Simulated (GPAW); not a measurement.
# Cost against accuracy in the optics of ZnO (zincite), part 2 of 2

Settings are changed, step by step, from a base run on ZnO (zincite).

GPAW 26.7.0; DFT, PBE, plane-wave PAW (GPAW data sets), scalar-relativistic, RPA, optical limit.

So far, electronic dielectric constant ε∞, mean over x, y and z (by symmetry where fewer were run): step 4 (dielectric function, RPA) 5.33.

**7. ALDA kernel**

ALDA on top of RPA lets exchange and correlation respond too.

This step: DFT, PBE, plane-wave PAW (GPAW data sets), scalar-relativistic, linear-response TDDFT with the ALDA kernel, optical limit (GPAW 26.7.0).

The input, df.py:

```python
from gpaw.response.df import DielectricFunction

df = DielectricFunction('full.gpw', frequencies={'type': 'nonlinear', 'domega0': 0.03, 'omega2': 8},
                        ecut=70,
                        eta=0.12,
                        nbands=46,
                        txt='df.txt')
for direction in ['x', 'z']:
    df.get_dielectric_function(xc='ALDA', direction=direction, filename=f'df_{direction}.csv')
```

Launch:

```bash
OMP_NUM_THREADS=1 python df.py
```

Numbers of over 12 decimals in the logs are rounded to 6 here.

What it wrote:

```text
Using integrator: PointIntegrator
NonLinearFrequencyDescriptor(from 0.000 to 57.067 eV, 482 points)
Nonperiodic BCs:  [False False False]
Using integrator: PointIntegrator
NonLinearFrequencyDescriptor(from 0.000 to 57.067 eV, 482 points)
Nonperiodic BCs:  [False False False]

Calculating chi0 body with:
    Ground state adapter containing:
    Number of spins: 1
    Number of kpoints: 1008
    Number of irreducible kpoints: 112
    Number of completely occupied states: 18
    Number of partially occupied states: 18

    Linear response parametrization:
    q_c: [0.0, 0.0, 0.0]
[...]
Calculating chi0 optical extensions with:
    Ground state adapter containing:
    Number of spins: 1
    Number of kpoints: 1008
    Number of irreducible kpoints: 112
    Number of completely occupied states: 18
    Number of partially occupied states: 18

    Linear response parametrization:
    Number of frequency points: 482
    Planewave cutoff: 70.0
    Number of bands: 46
    Number of planewaves: 67
    Broadening (eta): 0.12
Integrating chi0 head and wings.

Symmetries of q_c:
    Direct symmetries (Uq -> q): 6
    Indirect symmetries (TUq -> q): 6
In total 12 allowed symmetries.

112 groups of equivalent kpoints. 88.888889% reduction.

Integral kind: spectral function wings
```

Run time: 34 s. Hardware: 1 thread of Arm Neoverse V2, shared host; peak memory 0.71 GiB.

Numbers from this step:

```
electronic dielectric constant ε∞, mean over x, y and z (by symmetry where fewer were run) : 5.477
```

The Im ε, E ∥ x has structure finer than the step of the table below, so its rows give means over 0.25 eV, whole bins alone (the curve runs from 0 to 14.0 eV). Peaks (eV: height): base run 1.382: 2.43, 1.804: 2.47, 2.663: 2.28, 6.021: 2.69, 7.210: 2.79, 10.306: 4.16, 11.944: 3.29; ALDA kernel 1.382: 2.50, 1.804: 2.55, 2.663: 2.36, 5.969: 2.87, 7.153: 2.93, 10.306: 4.33, 11.944: 3.39.

The runs together, line E ∥ x. Table of Im ε, E ∥ x by photon energy; means over each step:

```
photon energy (eV)  base run  ALDA kernel
              0.25    0.0980       0.0999
              0.50     0.381        0.388
              0.75      1.53         1.55
              1.00     0.851        0.868
              1.25      1.49         1.54
              1.50      1.76         1.80
              1.75      2.04         2.11
              2.00      1.28         1.32
              2.25      1.40         1.46
              2.50      2.09         2.18
              2.75      1.77         1.82
              3.00     0.911        0.953
              3.25      1.60         1.69
              3.50      1.93         2.02
              3.75      1.49         1.56
              4.00      1.27         1.34
              4.25      1.46         1.55
              4.50      1.65         1.75
              4.75      1.68         1.77
              5.00      1.75         1.87
              5.25      1.70         1.79
              5.50      1.48         1.58
              5.75      2.06         2.25
              6.00      2.64         2.83
              6.25      2.38         2.51
              6.50      2.35         2.51
              6.75      2.59         2.75
              7.00      2.73         2.90
              7.25      2.66         2.77
              7.50      2.19         2.27
              7.75      2.09         2.19
              8.00      2.21         2.30
              8.25      1.85         1.93
              8.50      1.99         2.09
              8.75      2.01         2.12
              9.00      2.17         2.28
              9.25      2.38         2.52
              9.50      2.67         2.85
              9.75      3.07         3.27
             10.00      3.57         3.78
             10.25      4.06         4.24
             10.50      3.84         3.93
             10.75      3.85         3.93
             11.00      3.72         3.78
             11.25      3.27         3.32
             11.50      2.91         2.97
             11.75      3.06         3.14
             12.00      3.22         3.31
             12.25      3.00         3.11
             12.50      2.93         3.08
             12.75      3.01         3.17
             13.00      2.90         3.05
             13.25      2.76         2.89
             13.50      2.81         2.96
             13.75      3.06         3.18
```

ε∞ goes from 5.33 to 5.48, at about the same cost with the bands' step included (this step alone took 34 s, against 28 s).

**8. ALDA kernel with scissors of 0.5 eV**

Changes to df.py since step 7:

```diff
@@ -6,2 +6,3 @@
                         nbands=46,
+                        eshift=0.5,
                         txt='df.txt')
```

Launch:

```bash
OMP_NUM_THREADS=1 python df.py
```

What it wrote:

```text
Using integrator: PointIntegrator
NonLinearFrequencyDescriptor(from 0.000 to 57.067 eV, 482 points)
Nonperiodic BCs:  [False False False]
Using integrator: PointIntegrator
NonLinearFrequencyDescriptor(from 0.000 to 57.067 eV, 482 points)
Nonperiodic BCs:  [False False False]

Calculating chi0 body with:
    Ground state adapter containing:
    Number of spins: 1
    Number of kpoints: 1008
    Number of irreducible kpoints: 112
    Number of completely occupied states: 18
    Number of partially occupied states: 18

    Linear response parametrization:
    q_c: [0.0, 0.0, 0.0]
[...]
Calculating chi0 optical extensions with:
    Ground state adapter containing:
    Number of spins: 1
    Number of kpoints: 1008
    Number of irreducible kpoints: 112
    Number of completely occupied states: 18
    Number of partially occupied states: 18

    Linear response parametrization:
    Number of frequency points: 482
    Planewave cutoff: 70.0
    Number of bands: 46
    Number of planewaves: 67
    Broadening (eta): 0.12
Integrating chi0 head and wings.

Symmetries of q_c:
    Direct symmetries (Uq -> q): 6
    Indirect symmetries (TUq -> q): 6
In total 12 allowed symmetries.

112 groups of equivalent kpoints. 88.888889% reduction.

Integral kind: spectral function wings
```

Elapsed: 33 s, on 1 thread; peak memory 0.71 GiB.

This step gave:

| Item | Value |
| --- | --- |
| electronic dielectric constant ε∞, mean over x, y and z (by symmetry where fewer were run) | 4.857 |

The Im ε, E ∥ x has structure finer than the step of the table below, so its rows give means over 0.5 eV, whole bins alone (the curve runs from 0 to 14.0 eV). Peaks (eV: height): base run 1.38: 2.43, 1.80: 2.47, 2.66: 2.28, 6.02: 2.69, 7.21: 2.79, 10.31: 4.16, 11.94: 3.29; ALDA kernel with scissors of 0.5 eV 1.88: 2.50, 2.28: 2.56, 3.14: 2.36, 3.98: 2.11, 6.49: 2.88, 7.67: 2.93, 10.81: 4.33.

The runs together, line E ∥ x. Im ε, E ∥ x against photon energy; means over each step:

```
photon energy (eV)  base run  ALDA kernel with scissors of 0.5 eV
               0.5     0.541                               0.0694
               1.0      1.12                                0.579
               1.5      1.82                                 1.16
               2.0      1.54                                 1.88
               2.5      1.96                                 1.60
               3.0      1.15                                 2.05
               3.5      1.82                                 1.21
               4.0      1.33                                 1.91
               4.5      1.64                                 1.40
               5.0      1.72                                 1.74
               5.5      1.59                                 1.83
               6.0      2.52                                 1.71
               6.5      2.39                                 2.70
               7.0      2.69                                 2.55
               7.5      2.24                                 2.85
               8.0      2.11                                 2.33
               8.5      1.93                                 2.20
               9.0      2.18                                 2.04
               9.5      2.70                                 2.29
              10.0      3.58                                 2.87
              10.5      3.89                                 3.78
              11.0      3.69                                 4.00
              11.5      2.98                                 3.75
              12.0      3.17                                 3.05
              12.5      2.96                                 3.27
              13.0      2.89                                 3.10
              13.5      2.85                                 3.04
```

ε∞ goes from 5.33 to 4.86, at about the same cost with the bands' step included (this step alone took 33 s, against 28 s). Kernel and scissors change together here, so their effects are mixed.

**9. ALDA kernel with scissors of 1 eV**

The adiabatic LDA kernel adds short-range exchange and correlation to the response; in crystals it binds no excitons.

Changes to df.py since step 8:

```diff
@@ -6,3 +6,3 @@
                         nbands=46,
-                        eshift=0.5,
+                        eshift=1,
                         txt='df.txt')
```

Launch:

```bash
OMP_NUM_THREADS=1 python df.py
```

What it wrote:

```text
Using integrator: PointIntegrator
NonLinearFrequencyDescriptor(from 0.000 to 57.067 eV, 482 points)
Nonperiodic BCs:  [False False False]
Using integrator: PointIntegrator
NonLinearFrequencyDescriptor(from 0.000 to 57.067 eV, 482 points)
Nonperiodic BCs:  [False False False]

Calculating chi0 body with:
    Ground state adapter containing:
    Number of spins: 1
    Number of kpoints: 1008
    Number of irreducible kpoints: 112
    Number of completely occupied states: 18
    Number of partially occupied states: 18

    Linear response parametrization:
    q_c: [0.0, 0.0, 0.0]
[...]
Calculating chi0 optical extensions with:
    Ground state adapter containing:
    Number of spins: 1
    Number of kpoints: 1008
    Number of irreducible kpoints: 112
    Number of completely occupied states: 18
    Number of partially occupied states: 18

    Linear response parametrization:
    Number of frequency points: 482
    Planewave cutoff: 70.0
    Number of bands: 46
    Number of planewaves: 67
    Broadening (eta): 0.12
Integrating chi0 head and wings.

Symmetries of q_c:
    Direct symmetries (Uq -> q): 6
    Indirect symmetries (TUq -> q): 6
In total 12 allowed symmetries.

112 groups of equivalent kpoints. 88.888889% reduction.

Integral kind: spectral function wings
```

Run time: 34 s. Hardware: 1 thread; peak memory 0.71 GiB.

Read-outs, printed or worked out from the files:

```
electronic dielectric constant ε∞, mean over x, y and z (by symmetry where fewer were run) : 4.461
main peak of Im epsilon, first axis                                                        : 11.32 eV
```

The Im ε, E ∥ x has structure finer than the step of the table below, so its rows give means over 0.25 eV, whole bins alone (the curve runs from 0 to 14.0 eV). Peaks (eV: height): base run 1.382: 2.43, 1.804: 2.47, 2.663: 2.28, 6.021: 2.69, 7.210: 2.79, 10.306: 4.16, 11.944: 3.29; ALDA kernel with scissors of 1 eV 2.394: 2.49, 2.780: 2.56, 3.636: 2.36, 6.985: 2.87, 8.026: 2.92, 11.328: 4.31, 12.916: 3.39.

The runs together, line E ∥ x. Im ε, E ∥ x against photon energy; means over each step:

```
photon energy (eV)  base run  ALDA kernel with scissors of 1 eV
              0.25    0.0980                             0.0130
              0.50     0.381                             0.0279
              0.75      1.53                             0.0481
              1.00     0.851                             0.0813
              1.25      1.49                              0.153
              1.50      1.76                              0.427
              1.75      2.04                               1.58
              2.00      1.28                              0.895
              2.25      1.40                               1.55
              2.50      2.09                               1.82
              2.75      1.77                               2.12
              3.00     0.911                               1.34
              3.25      1.60                               1.47
              3.50      1.93                               2.19
              3.75      1.49                               1.82
              4.00      1.27                              0.964
              4.25      1.46                               1.70
              4.50      1.65                               2.02
              4.75      1.68                               1.56
              5.00      1.75                               1.35
              5.25      1.70                               1.55
              5.50      1.48                               1.75
              5.75      2.06                               1.77
              6.00      2.64                               1.87
              6.25      2.38                               1.79
              6.50      2.35                               1.59
              6.75      2.59                               2.24
              7.00      2.73                               2.82
              7.25      2.66                               2.51
              7.50      2.19                               2.51
              7.75      2.09                               2.76
              8.00      2.21                               2.90
              8.25      1.85                               2.76
              8.50      1.99                               2.27
              8.75      2.01                               2.19
              9.00      2.17                               2.29
              9.25      2.38                               1.93
              9.50      2.67                               2.09
              9.75      3.07                               2.12
             10.00      3.57                               2.28
             10.25      4.06                               2.52
             10.50      3.84                               2.86
             10.75      3.85                               3.26
             11.00      3.72                               3.79
             11.25      3.27                               4.23
             11.50      2.91                               3.94
             11.75      3.06                               3.93
             12.00      3.22                               3.79
             12.25      3.00                               3.32
             12.50      2.93                               2.98
             12.75      3.01                               3.14
             13.00      2.90                               3.31
             13.25      2.76                               3.11
             13.50      2.81                               3.09
             13.75      3.06                               3.17
```

ε∞ goes from 5.33 to 4.46, at about the same cost with the bands' step included (this step alone took 34 s, against 28 s). Kernel and scissors change together here, so their effects are mixed.

**10. Runs side by side**

Times include the step that made the bands; memory is that of the last step alone.

Times are for 1 thread of Arm Neoverse V2, shared host. The runs compared:

```
no.                                  run  electronic dielectric constant ε∞, mean over x, y and z (by symmetry where fewer were run)     time  memory (GiB)
  1             dielectric function, RPA                                                                                        5.33    4 min          0.34
  2                     scissors of 2 eV                                                                                       3.851    4 min          0.34
  3                     scissors of 3 eV                                                                                       3.519    4 min          0.34
  4                          ALDA kernel                                                                                       5.477  4.1 min          0.71
  5  ALDA kernel with scissors of 0.5 eV                                                                                       4.857  4.1 min          0.71
  6    ALDA kernel with scissors of 1 eV                                                                                       4.461  4.1 min          0.71
```

**11. What came out**

| Item | Value |
| --- | --- |
| electronic dielectric constant ε∞, mean over x, y and z (by symmetry where fewer were run) (RPA) | 5.33 |

What this shows: ε∞ moves most in “scissors of 3 eV” (-34 %), “scissors of 2 eV” (-28 %) and “ALDA kernel with scissors of 1 eV” (-16 %). On the mesh the gap is 0.78 eV and the least direct gap 0.78 eV. Across the runs of step 10 the electronic dielectric constant ε∞, mean over x, y and z (by symmetry where fewer were run) runs from 3.52 (scissors of 3 eV) to 5.48 (ALDA kernel). In the base spectrum excitons and phonon-assisted transitions are missing; PBE gaps are as a rule too small, which pulls the onset down and ε∞ up. In this version of GPAW the matrix elements of the optical limit are incomplete, which can lower ε − 1 by up to a tenth where first-row anions or d states rule, and shift it by more in d metals. In the base run the sum runs over mesh points 0.19 Å⁻¹ apart with no interpolation, so peaks are partly noise of the mesh; over so small a direct gap single mesh points weigh heavily, so ε∞, n and their changes from run to run can be far off.

[Machine, clock and banner lines and Python warnings are left out of the logs.]

[Logs are printed without paths, hosts, clocks, repeated set-up lines and the standing remarks that a program may print on its own settings, such as how far it seeks lower states.]

[Hosts, paths, dates, database ids (printed as entryN), source tags and the programs' standing remarks are cut or masked in the printed files.]
